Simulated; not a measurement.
## The complex V_Li-H in LiF (Fm-3m) at charge 0

How does the lattice of LiF (Fm-3m) respond to V_Li-H at charge 0, and which states lie at the filling edge? The model is a cell of 54 host atoms with 1 Li taken out and 1 H put in.

Program: an electronic-structure code. Level of theory: plane-wave PAW DFT, PBEsol; relaxation and single points of a defect supercell. Results are calculated unless marked as measured.

### Step 1. Starting point

The cell holds 54 atoms: 26 Li, 27 F and 1 H. Its edges and angles: a = 8.499 Å, b = 8.499 Å, c = 8.499 Å, α = 60.0°, β = 60.0°, γ = 60.0°. It derives from LiF (space group Fm-3m). Nearest the centre at fractional (0.667, 0.667, 0.333): H54 at 1.02 Å, F28 at 2.00 Å, F34 at 2.00 Å, F32 at 2.00 Å, F44 at 2.00 Å, F46 at 2.00 Å, F50 at 2.00 Å, Li13 at 2.83 Å.

Screening for the image-charge correction: ε∞ = 2.09, ε0 = 9.46, from a response run on this crystal (DFPT, PBEsol) at that run's own cell.

The cell's shortest repeat is 8.5 Å.

The run is spin-polarised, with the moment locked to 2 μB.

### Step 2. Relaxation, PBEsol

Random displacements of about 0.05 Å break the site symmetry at the start, so that the relaxation can reach a distorted minimum if there is one. Forces are taken at one point at (¼, ¼, ¼). The moment is locked at 2 μB to get this spin state; other moments, where tried, are runs of their own.

A first try with fixed occupations did not converge (100 cycles in all, 54 s). This run has a Fermi–Dirac width of 0.01 eV.

File q0_M2.relax_smeared/input.yaml:

```yaml
crystal:
  lattice:
    - [0.0, 6.00988155, 6.00988155]
    - [6.00988155, 0.0, 6.00988155]
    - [6.00988155, 6.00988155, 0.0]
  atoms:
    - { symbol: Li, position: [0.0, 0.0, 0.0] }
    - { symbol: F, position: [0.16666667, 0.16666667, 0.16666667] }
    - { symbol: Li, position: [0.0, 0.0, 0.33333333] }
    - { symbol: F, position: [0.16666667, 0.16666667, 0.5] }
    - { symbol: Li, position: [0.0, 0.0, 0.66666667] }
    - { symbol: F, position: [0.16666667, 0.16666667, 0.83333333] }
    - { symbol: Li, position: [0.0, 0.33333333, 0.0] }
    - { symbol: F, position: [0.16666667, 0.5, 0.16666667] }
    - { symbol: Li, position: [0.0, 0.33333333, 0.33333333] }
    - { symbol: F, position: [0.16666667, 0.5, 0.5] }
    - { symbol: Li, position: [0.0, 0.33333333, 0.66666667] }
    - { symbol: F, position: [0.16666667, 0.5, 0.83333333] }
    - { symbol: Li, position: [0.0, 0.66666667, 0.0] }
    - { symbol: F, position: [0.16666667, 0.83333333, 0.16666667] }
    - { symbol: Li, position: [0.0, 0.66666667, 0.33333333] }
    - { symbol: F, position: [0.16666667, 0.83333333, 0.5] }
    - { symbol: Li, position: [0.0, 0.66666667, 0.66666667] }
    - { symbol: F, position: [0.16666667, 0.83333333, 0.83333333] }
    - { symbol: Li, position: [0.33333333, 0.0, 0.0] }
    - { symbol: F, position: [0.5, 0.16666667, 0.16666667] }
    - { symbol: Li, position: [0.33333333, 0.0, 0.33333333] }
    - { symbol: F, position: [0.5, 0.16666667, 0.5] }
    - { symbol: Li, position: [0.33333333, 0.0, 0.66666667] }
    - { symbol: F, position: [0.5, 0.16666667, 0.83333333] }
    - { symbol: Li, position: [0.33333333, 0.33333333, 0.0] }
    - { symbol: F, position: [0.5, 0.5, 0.16666667] }
    - { symbol: Li, position: [0.33333333, 0.33333333, 0.33333333] }
    - { symbol: F, position: [0.5, 0.5, 0.5] }
    - { symbol: Li, position: [0.33333333, 0.33333333, 0.66666667] }
    - { symbol: F, position: [0.5, 0.5, 0.83333333] }
    - { symbol: Li, position: [0.33333333, 0.66666667, 0.0] }
    - { symbol: F, position: [0.5, 0.83333333, 0.16666667] }
    - { symbol: Li, position: [0.33333333, 0.66666667, 0.33333333] }
    - { symbol: F, position: [0.5, 0.83333333, 0.5] }
    - { symbol: Li, position: [0.33333333, 0.66666667, 0.66666667] }
    - { symbol: F, position: [0.5, 0.83333333, 0.83333333] }
    - { symbol: Li, position: [0.66666667, 0.0, 0.0] }
    - { symbol: F, position: [0.83333333, 0.16666667, 0.16666667] }
    - { symbol: Li, position: [0.66666667, 0.0, 0.33333333] }
    - { symbol: F, position: [0.83333333, 0.16666667, 0.5] }
    - { symbol: Li, position: [0.66666667, 0.0, 0.66666667] }
    - { symbol: F, position: [0.83333333, 0.16666667, 0.83333333] }
    - { symbol: Li, position: [0.66666667, 0.33333333, 0.0] }
    - { symbol: F, position: [0.83333333, 0.5, 0.16666667] }
    - { symbol: Li, position: [0.66666667, 0.33333333, 0.33333333] }
    - { symbol: F, position: [0.83333333, 0.5, 0.5] }
    - { symbol: Li, position: [0.66666667, 0.33333333, 0.66666667] }
    - { symbol: F, position: [0.83333333, 0.5, 0.83333333] }
    - { symbol: Li, position: [0.66666667, 0.66666667, 0.0] }
    - { symbol: F, position: [0.83333333, 0.83333333, 0.16666667] }
    - { symbol: F, position: [0.83333333, 0.83333333, 0.5] }
    - { symbol: Li, position: [0.66666667, 0.66666667, 0.66666667] }
    - { symbol: F, position: [0.83333333, 0.83333333, 0.83333333] }
    - { symbol: H, position: [0.581631, 0.581631, 0.418369] }
  host:
    repeats: [3, 3, 3]
    atoms:
      - { symbol: Li, position: [0.0, 0.0, 0.0] }
      - { symbol: F, position: [0.5, 0.5, 0.5] }
basis:
  ecutwfc: 420
  xc_grid: 2
hamiltonian:
  xc: pbesol
  pseudopotentials: { kind: paw, paw: { folder: soft_1 }, xc_functional: pbe }
kpoints:
  mp_grid: { grid: [1, 1, 1], shift: [0.25, 0.25, 0.25] }
magnetization:
  spin_polarized: true
  initial_magnetization: 2
  spin_locking: { lock_magnetization: hard }
scf:
  occupations: { method: fermi_dirac, width: 0.01 }
  max_iter: 100
output:
  forces: true
  charged_corrections:
    epsilon: 2.09
    static_epsilon: 9.46
    defect_position: [0.666667, 0.666667, 0.333333]
relax:
  f_tol: 0.02
  max_steps: 80
  random_displacement: { amplitude: 0.05, seed: 5095 }
checkpoint:
  write: "../q0_M2.relax_smeared.run"
  compress: false
  write_wavefunctions: true
  write_every: 100000
```

Run with:

```
dft run input.yaml --threads 4 --pin off --max-ram 7536MiB --backend cpu --events-out ev --progress --plain --runs-dir out
```

Numbers of over 12 decimals in the logs are rounded to 6 here.

Output:

```text
[... repeated set-up lines and file paths are left out, and long positions are rounded to six places ...]
Engine: dft, aarch64-unknown-linux-gnu
Pseudopotentials: kind: paw
Pseudopotential: Li, paw, valence charge 3, recommended cutoff 420 eV (normal), soft_1/Li.paw
Pseudopotential: F, paw, valence charge 7, recommended cutoff 420 eV (normal), soft_1/F.paw
Pseudopotential: H, paw, valence charge 1, recommended cutoff 420 eV (normal), soft_1/H.paw
Functional definition: PBEsol
  exchange = pbesol_x
  correlation = pbesol_c
Crystal: 54 atoms, lattice volume = 434.138 Å³
Basis set: ecut = 420 eV, 8441 PW (Γ), exchange–correlation on 120×120×120 points (8 copies of the dense FFT grid, shifted against one another)
Bands: 189, of which v1, the nominal top of the filled ones, is band 134 counted from 1 (133 counted from 0)
Symmetry: 1 space group operations
k-points: 1
Non-local potential: Li, projectors of the file, l = 0: 3, l = 1: 2, l = 2: 1
Non-local potential: F, projectors of the file, l = 0: 2, l = 1: 2, l = 2: 1
Non-local potential: H, projectors of the file, l = 0: 2, l = 1: 1
PAW form: soft (Blöchl's): semilocal exchange-correlation on the pseudo side does not see the compensation charge
PAW frozen core: F, regenerated for the run's functional, and the local potential with it (the file was generated under x = pbe(κ = 0.804, μ = 0.219515), c = pbe(β = 0.066725))
PAW one-centre angular grid: Li, 110 points (default); XC on 64 Gauss nodes
PAW one-centre angular grid: F, 110 points (default); XC on 64 Gauss nodes
PAW one-centre angular grid: H, 110 points (default); XC on 64 Gauss nodes
Initial density: superposition of atomic densities (chi_scale 0.1, normalization cell, long waves kept (reshape's long-wave potential 0.19 eV rms))
Starting moments: Σ|m| = 2 μB on 54 of 54 sites
Initial wavefunctions: pseudopotential atomic-orbital guess
Functional: x = pbesol(κ = 0.804, μ = 0.123457), c = pbesol(β = 0.046)
SCF iter   1: F=—  HF=-26976.728553 eV  |F-HF|=—  |Δ(HF+E_count)|=         —  Δρ=4.27e-2 (↑2.83e-2 ↓4.27e-2)  dr2=1.73e1  dr2_m=6.05e-1  M=2.000 μB ∫|m|=2.002 μB  β_m=0.30  ethr=3.10e-3  ⟨swp⟩=6.0  Hψ=1669  notcnv=0  defer=36
preconditioner: auto → Resta (q_TF=auto, 2.518 Å⁻¹)  ε∞=3.3  [insulator: Δε(μ)=0.109 eV  Ē_g=14.836 eV  σ=0.010 eV  W_gap=0.99  n_scr=112 (ndim 8)  ℏωp=22.7 eV  f_vac=0.000  D(μ)=0.91/eV (n_scr^D=0)  ε∞_Penn≈3.3]
spin=Collinear: Resta preconditioning applied to the charge; magnetization (m = ρ↑ − ρ↓) channel mixes plain (no charge-response kernel on spin).
SCF iter   2: F=—  HF=-26976.166479 eV  |F-HF|=—  |Δ(HF+E_count)|=   5.62e-1  Δρ=3.76e-2 (↑1.98e-2 ↓3.76e-2)  dr2=1.03e1  dr2_m=8.04e-1  M=2.000 μB ∫|m|=2.003 μB  β_m=0.43  ethr=3.10e-3  ⟨swp⟩=2.0  Hψ=453  notcnv=0  defer=92
SCF iter   3: F=—  HF=-26976.826922 eV  |F-HF|=—  |Δ(HF+E_count)|=   6.60e-1  Δρ=3.15e-2 (↑1.47e-2 ↓3.15e-2)  dr2=6.43e0  dr2_m=5.68e-1  M=2.000 μB ∫|m|=2.014 μB  β_m=0.44  ethr=3.10e-3  ⟨swp⟩=2.0  Hψ=668  notcnv=0  defer=92
SCF iter   4: F=—  HF=-26976.869491 eV  |F-HF|=—  |Δ(HF+E_count)|=   4.26e-2  Δρ=3.01e-2 (↑6.45e-3 ↓3.01e-2)  dr2=4.09e0  dr2_m=8.24e-1  M=2.000 μB ∫|m|=2.033 μB  β_m=0.45  ethr=2.40e-3  ⟨swp⟩=2.5  Hψ=461  notcnv=0  defer=92
SCF iter   5: F=—  HF=-26976.675958 eV  |F-HF|=—  |Δ(HF+E_count)|=   1.94e-1  Δρ=2.24e-2 (↑5.96e-3 ↓2.24e-2)  dr2=2.51e0  dr2_m=4.34e-1  M=2.000 μB ∫|m|=2.023 μB  β_m=0.42  ethr=1.53e-3  ⟨swp⟩=2.0  Hψ=420  notcnv=0  defer=92
SCF iter   6: F=—  HF=-26976.596238 eV  |F-HF|=—  |Δ(HF+E_count)|=   7.97e-2  Δρ=2.33e-2 (↑3.23e-3 ↓2.33e-2)  dr2=2.36e0  dr2_m=5.03e-1  M=2.000 μB ∫|m|=2.023 μB  β_m=0.34  ethr=9.38e-4  ⟨swp⟩=2.0  Hψ=303  notcnv=0  defer=92
SCF iter   7: F=—  HF=-26976.520157 eV  |F-HF|=—  |Δ(HF+E_count)|=   7.61e-2  Δρ=1.12e-2 (↑2.87e-3 ↓1.12e-2)  dr2=5.52e-1  dr2_m=1.26e-1  M=2.000 μB ∫|m|=2.013 μB  β_m=0.47  ethr=8.80e-4  ⟨swp⟩=2.0  Hψ=295  notcnv=0  defer=92
SCF iter   8: F=—  HF=-26976.575302 eV  |F-HF|=—  |Δ(HF+E_count)|=   5.51e-2  Δρ=2.02e-2 (↑2.60e-3 ↓2.02e-2)  dr2=1.88e0  dr2_m=3.90e-1  M=2.000 μB ∫|m|=2.025 μB  β_m=0.39  ethr=2.06e-4  ⟨swp⟩=2.0  Hψ=469  notcnv=0  defer=92  recentre
SCF iter   9: F=—  HF=-26976.517927 eV  |F-HF|=—  |Δ(HF+E_count)|=   5.74e-2  Δρ=1.16e-2 (↑1.38e-3 ↓1.16e-2)  dr2=5.82e-1  dr2_m=1.25e-1  M=2.000 μB ∫|m|=2.016 μB  β_m=0.39  ethr=2.06e-4  ⟨swp⟩=2.0  Hψ=453  notcnv=0  defer=92
SCF iter  10: F=—  HF=-26976.512099 eV  |F-HF|=—  |Δ(HF+E_count)|=   5.83e-3  Δρ=7.79e-3 (↑6.91e-4 ↓7.79e-3)  dr2=2.43e-1  dr2_m=5.85e-2  M=2.000 μB ∫|m|=2.015 μB  β_m=0.32  ethr=2.06e-4  ⟨swp⟩=2.0  Hψ=290  notcnv=0  defer=92
SCF iter  11: F=—  HF=-26976.508611 eV  |F-HF|=—  |Δ(HF+E_count)|=   3.49e-3  Δρ=3.89e-3 (↑5.83e-4 ↓3.89e-3)  dr2=6.47e-2  dr2_m=1.38e-2  M=2.000 μB ∫|m|=2.014 μB  β_m=0.26  ethr=9.06e-5  ⟨swp⟩=1.0  Hψ=286  notcnv=0  defer=92
SCF iter  12: F=—  HF=-26976.506551 eV  |F-HF|=—  |Δ(HF+E_count)|=   2.06e-3  Δρ=1.70e-3 (↑3.60e-4 ↓1.70e-3)  dr2=1.28e-2  dr2_m=2.74e-3  M=2.000 μB ∫|m|=2.015 μB  β_m=0.42  ethr=2.41e-5  ⟨swp⟩=1.0  Hψ=286  notcnv=0  defer=92
SCF iter  13: F=—  HF=-26976.507562 eV  |F-HF|=—  |Δ(HF+E_count)|=   1.01e-3  Δρ=4.00e-3 (↑1.80e-4 ↓4.00e-3)  dr2=7.54e-2  dr2_m=1.57e-2  M=2.000 μB ∫|m|=2.015 μB  β_m=0.32  ethr=4.77e-6  ⟨swp⟩=2.0  Hψ=417  notcnv=0  defer=92  recentre
SCF iter  14: F=—  HF=-26976.507068 eV  |F-HF|=—  |Δ(HF+E_count)|=   4.94e-4  Δρ=2.71e-3 (↑1.21e-4 ↓2.71e-3)  dr2=3.45e-2  dr2_m=7.13e-3  M=2.000 μB ∫|m|=2.015 μB  β_m=0.23  ethr=4.77e-6  ⟨swp⟩=1.5  Hψ=287  notcnv=0  defer=92
SCF iter  15: F=—  HF=-26976.506697 eV  |F-HF|=—  |Δ(HF+E_count)|=   3.71e-4  Δρ=6.05e-4 (↑7.62e-5 ↓6.05e-4)  dr2=1.44e-3  dr2_m=3.50e-4  M=2.000 μB ∫|m|=2.015 μB  β_m=0.17  ethr=4.77e-6  ⟨swp⟩=1.0  Hψ=286  notcnv=0  defer=92
SCF iter  16: F=—  HF=-26976.507264 eV  |F-HF|=—  |Δ(HF+E_count)|=   5.67e-4  Δρ=3.19e-4 (↑6.40e-5 ↓3.19e-4)  dr2=3.78e-4  dr2_m=9.53e-5  M=2.000 μB ∫|m|=2.015 μB  β_m=0.16  ethr=5.38e-7  ⟨swp⟩=1.5  Hψ=379  notcnv=0  defer=92
SCF iter  17: F=—  HF=-26976.507260 eV  |F-HF|=—  |Δ(HF+E_count)|=   3.72e-6  Δρ=1.69e-4 (↑5.01e-5 ↓1.69e-4)  dr2=1.13e-4  dr2_m=2.84e-5  M=2.000 μB ∫|m|=2.015 μB  β_m=0.26  ethr=1.41e-7  ⟨swp⟩=1.0  Hψ=286  notcnv=0  defer=92
SCF iter  18: F=—  HF=-26976.507266 eV  |F-HF|=—  |Δ(HF+E_count)|=   5.74e-6  Δρ=1.32e-4 (↑2.76e-5 ↓1.32e-4)  dr2=7.01e-5  dr2_m=1.64e-5  M=2.000 μB ∫|m|=2.015 μB  β_m=0.25  ethr=4.21e-8  ⟨swp⟩=2.0  Hψ=341  notcnv=0  defer=92
SCF iter  19: F=—  HF=-26976.507267 eV  |F-HF|=—  |Δ(HF+E_count)|=   1.27e-6  Δρ=6.13e-5 (↑1.79e-5 ↓6.13e-5)  dr2=1.40e-5  dr2_m=3.84e-6  M=2.000 μB ∫|m|=2.015 μB  β_m=0.24  ethr=2.62e-8  ⟨swp⟩=1.5  Hψ=332  notcnv=0  defer=92
SCF iter  20: F=—  HF=-26976.507269 eV  |F-HF|=—  |Δ(HF+E_count)|=   1.33e-6  Δρ=2.58e-5 (↑8.05e-6 ↓2.58e-5)  dr2=2.68e-6  dr2_m=6.74e-7  M=2.000 μB ∫|m|=2.015 μB  β_m=0.21  ethr=3.73e-9  ⟨swp⟩=3.0  Hψ=818  notcnv=0
SCF iter  21: F=—  HF=-26976.507269 eV  |F-HF|=—  |Δ(HF+E_count)|=   2.34e-7  Δρ=1.51e-5 (↑4.53e-6 ↓1.51e-5)  dr2=8.98e-7  dr2_m=2.34e-7  M=2.000 μB ∫|m|=2.015 μB  β_m=0.21  ethr=1.00e-9  ⟨swp⟩=2.5  Hψ=656  notcnv=0
SCF iter  22: F=-26976.507269 eV  HF=-26976.507269 eV  |F-HF|=8.20e-8  |Δ(HF+E_count)|=   5.60e-8  Δρ=6.46e-6 (↑2.95e-6 ↓6.46e-6)  dr2=1.97e-7  dr2_m=4.74e-8  M=2.000 μB ∫|m|=2.015 μB  ethr=3.35e-10  ⟨swp⟩=2.0  Hψ=623  notcnv=0
SCF 1 converged in 22 iterations: F = -26976.507269 eV  dr2 = 1.97e-7
  greatest PAW one-centre occupation: 1.000 electrons in one spin orbital (limit 2), on the Li atom at site 18 (counted from 0), in its partial waves of l = 0
relax step   1: F+E_penalty+E_count = -26976.50726901 eV  Δ(F+E_penalty+E_count) = +0.000e0 eV  max|allowed force component| = 8.327e0 eV/Å  Δτ_max = 0.0000 Å  (22 SCF iters, dr2 threshold 1.00e-5 eV, accepted)
[... the SCF cycles and remarks between the steps are left out from here to the last step ...]
relax step   2: F+E_penalty+E_count = -26977.63636899 eV  Δ(F+E_penalty+E_count) = -1.129e0 eV  max|allowed force component| = 5.108e0 eV/Å  Δτ_max = 0.0912 Å  (19 SCF iters, dr2 threshold 1.00e-4 eV, accepted)
relax step   3: F+E_penalty+E_count = -26978.55717403 eV  Δ(F+E_penalty+E_count) = -9.208e-1 eV  max|allowed force component| = 3.130e0 eV/Å  Δτ_max = 0.2000 Å  (20 SCF iters, dr2 threshold 1.00e-4 eV, accepted)
relax step   4: F+E_penalty+E_count = -26979.12374051 eV  Δ(F+E_penalty+E_count) = -5.666e-1 eV  max|allowed force component| = 1.745e0 eV/Å  Δτ_max = 0.1940 Å  (16 SCF iters, dr2 threshold 1.00e-4 eV, accepted)
relax step   5: F+E_penalty+E_count = -26979.53001842 eV  Δ(F+E_penalty+E_count) = -4.063e-1 eV  max|allowed force component| = 7.996e-1 eV/Å  Δτ_max = 0.1949 Å  (14 SCF iters, dr2 threshold 1.00e-4 eV, accepted)
relax step   6: F+E_penalty+E_count = -26979.73884765 eV  Δ(F+E_penalty+E_count) = -2.088e-1 eV  max|allowed force component| = 4.315e-1 eV/Å  Δτ_max = 0.1986 Å  (16 SCF iters, dr2 threshold 1.00e-4 eV, accepted)
relax step   7: F+E_penalty+E_count = -26979.83325443 eV  Δ(F+E_penalty+E_count) = -9.441e-2 eV  max|allowed force component| = 2.197e-1 eV/Å  Δτ_max = 0.2000 Å  (13 SCF iters, dr2 threshold 3.91e-5 eV, accepted)
relax step   8: F+E_penalty+E_count = -26979.89641525 eV  Δ(F+E_penalty+E_count) = -6.316e-2 eV  max|allowed force component| = 7.597e-2 eV/Å  Δτ_max = 0.2000 Å  (16 SCF iters, dr2 threshold 1.25e-5 eV, accepted)
relax step   9: F+E_penalty+E_count = -26979.90233239 eV  Δ(F+E_penalty+E_count) = -5.917e-3 eV  max|allowed force component| = 1.999e-2 eV/Å  Δτ_max = 0.0817 Å  (18 SCF iters, dr2 threshold 6.90e-7 eV, accepted)
iter 1 solved again at ethr=3.83e-12 eV; its pass at ethr=3.10e-3 eV (dr2=1.03e-8 eV) is discarded
SCF iter   1: F=—  HF=-26979.902332 eV  |F-HF|=—  |Δ(HF+E_count)|=         —  Δρ=1.24e-6 (↑7.70e-7 ↓1.24e-6)  dr2=9.59e-9  dr2_m=1.93e-9  M=2.000 μB ∫|m|=2.048 μB  β_m=0.30  ethr=3.83e-12  ⟨swp⟩=1.0  Hψ=1054  notcnv=0  defer=91
SCF iter   2: F=-26979.902332 eV  HF=-26979.902332 eV  |F-HF|=2.35e-9  |Δ(HF+E_count)|=   1.56e-9  Δρ=1.35e-6 (↑6.00e-7 ↓1.35e-6)  dr2=7.30e-9  dr2_m=1.74e-9  M=2.000 μB ∫|m|=2.048 μB  ethr=3.58e-12  ⟨swp⟩=2.0  Hψ=579  notcnv=0
SCF 10 converged in 2 iterations: F = -26979.902332 eV  dr2 = 7.30e-9
relax step  10: F+E_penalty+E_count = -26979.90233239 eV  Δ(F+E_penalty+E_count) = -1.750e-9 eV  max|allowed force component| = 1.994e-2 eV/Å  Δτ_max = 0.0000 Å  (2 SCF iters, accepted)
NSCF: frozen V_eff on 1 k-points
the band table was solved once a step of the walk had ended and its energy, with any forces and stress, was formed, with the checks that follow a solve (1702 applications of the Hamiltonian). They found nothing against the state; [...]
SCF converged after 2 iterations
Magnetization: 2.0000 μB (135.0000 up, 133.0000 down)
Absolute magnetization: 2.0476 μB (∫|ρ↑−ρ↓|, with the PAW one-centre terms)
Spin contamination: 0.0017 ħ² per cell (⟨S²⟩ above its minimum at these occupations)
Per-site moments (μB) at R_I (Å): [(0.000824687, 0.770029), (0.036257, 0.823838), (-8.071672554446506e-5, 0.823838), [... 51 left out ...]
Free energy (F): -26979.902332 eV
Harris-Foulkes:  -26979.902332 eV  (|F-HF|=2.35e-9)
Internal energy: -26979.887995 eV  (E = F + TS)
E sigma→0 (E₀):  -26979.895164 eV
Entropy (-TS):   -0.014337 eV (-0.266 meV/atom)
Fermi energy:    2.848493 (↑ 7.579710, ↓ 0.900265) eV
--- Per-component energies (eV) ---
  E_band       = -3103.021267
  E_kinetic    = 5814.505759
  E_local      = -17589.798675  (includes V_loc(G=0)·N_el)
  E_nonlocal   = 1861.719774
  E_hartree    = 6097.593896
  E_xc         = -2313.967276
  E_vxc        = -2989.241407  (∫ρ·V_xc dr)
  E_paw        = -5941.026088  (= ΣΔE_a)
  E_vpaw       = -2395.420377  (= ΣTr[D̂ρ^β])
  E_aug_tail   = 0.025373  (compensation charges beyond the density's cutoff)
  E_ewald      = -14910.086711
  E_core_change = 1.145952  (= ΣΔE_core)
  E_smearing   = -0.014337  (= −TS)
  E_closure    = -0.000000  (closes the sum)
  Σ components = -26979.902332   (vs F -26979.902332, Δ=0.00e0)
--- Forces (eV/Å), atoms counted from 1 ---
  atom   1  Li    -0.01803418     0.00908833     0.01327384
  atom   2  F      0.00518401     0.00056961     0.00068261
  [... 25 atoms left out ...]
  atom  28  F     -0.00687080     0.00727840     0.00537035
  [... 3 atoms left out ...]
  atom  32  F      0.00611494    -0.00007944     0.00702241
  [... 1 atom left out ...]
  atom  34  F     -0.00092449    -0.00325153     0.00479390
  atom  35  Li     0.00963457    -0.00215102    -0.01118668
  [... 8 atoms left out ...]
  atom  44  F      0.00565869     0.00356528    -0.00756149
  [... 1 atom left out ...]
  atom  46  F     -0.00586802    -0.00298626    -0.00870406
  atom  47  Li    -0.00571499    -0.00806509     0.00996196
  [... 2 atoms left out ...]
  atom  50  F      0.00601810    -0.00387700    -0.00323309
  [... 1 atom left out ...]
  atom  52  Li     0.00648842     0.01067251     0.00110277
  [... 1 atom left out ...]
  atom  54  H      0.00219824     0.00568386     0.00897987
  max |Σ_I F_I| component: 2.60e-5 eV/Å
--- Band table (eV) ---
  k-point 0 ↑: bands = ["-39.3498", "-39.3396", "-39.3249", "-39.3220", [... 181 left out ...] "18.3437", "18.5593", "18.8947", "19.1619"]
  k-point 0 ↓: bands = ["-39.3501", "-39.3400", "-39.3252", "-39.3223", [... 181 left out ...] "18.3610", "18.5898", "18.9156", "19.1699"]
--- Relaxed structure (10 steps of the walk, 10 accepted, 0 SCFs on fresh bases) ---
  F+E_penalty+E_count = -26979.90233239 eV   max|allowed force component| = 1.994e-2 eV/Å
  atoms:
    - { symbol: Li, position: [0.001464, 0.001565, -0.000503] }
    - { symbol: F, position: [0.166169, 0.164853, 0.167281] }
    [... 25 atoms left out ...]
    - { symbol: F, position: [0.484875, 0.484027, 0.515701] }
    [... 3 atoms left out ...]
    - { symbol: F, position: [0.485212, 0.846123, 0.153276] }
    [... 1 atom left out ...]
    - { symbol: F, position: [0.485199, 0.845392, 0.515057] }
    - { symbol: Li, position: [0.339969, 0.664730, 0.660635] }
    [... 8 atoms left out ...]
    - { symbol: F, position: [0.847598, 0.484086, 0.153179] }
    [... 1 atom left out ...]
    - { symbol: F, position: [0.846935, 0.484106, 0.514840] }
    - { symbol: Li, position: [0.666091, 0.337504, 0.661801] }
    [... 2 atoms left out ...]
    - { symbol: F, position: [0.847038, 0.845390, 0.153198] }
    [... 1 atom left out ...]
    - { symbol: Li, position: [0.666106, 0.664820, 0.661923] }
    [... 1 atom left out ...]
    - { symbol: H, position: [0.665139, 0.664287, 0.334212] }
```

The job ended after 2.2 min (4 threads of Arm Neoverse V1, shared host; peak memory 1.2 GiB).

(Continued in part 2 of 2.)

[Logs are printed without paths, hosts, clocks, repeated set-up lines and the standing remarks that a program may print on its own settings, such as how far it seeks lower states.]

[Hosts, paths, dates, database ids (printed as entryN), source tags and the programs' standing remarks are cut or masked in the printed files.]

[A defect's name tells the site on which it was built; relaxed atoms can leave that site.]

[For some hosts the program warned that the k-mesh of the response run may be too coarse for force constants and the static dielectric constant; such warnings are not shown here.]
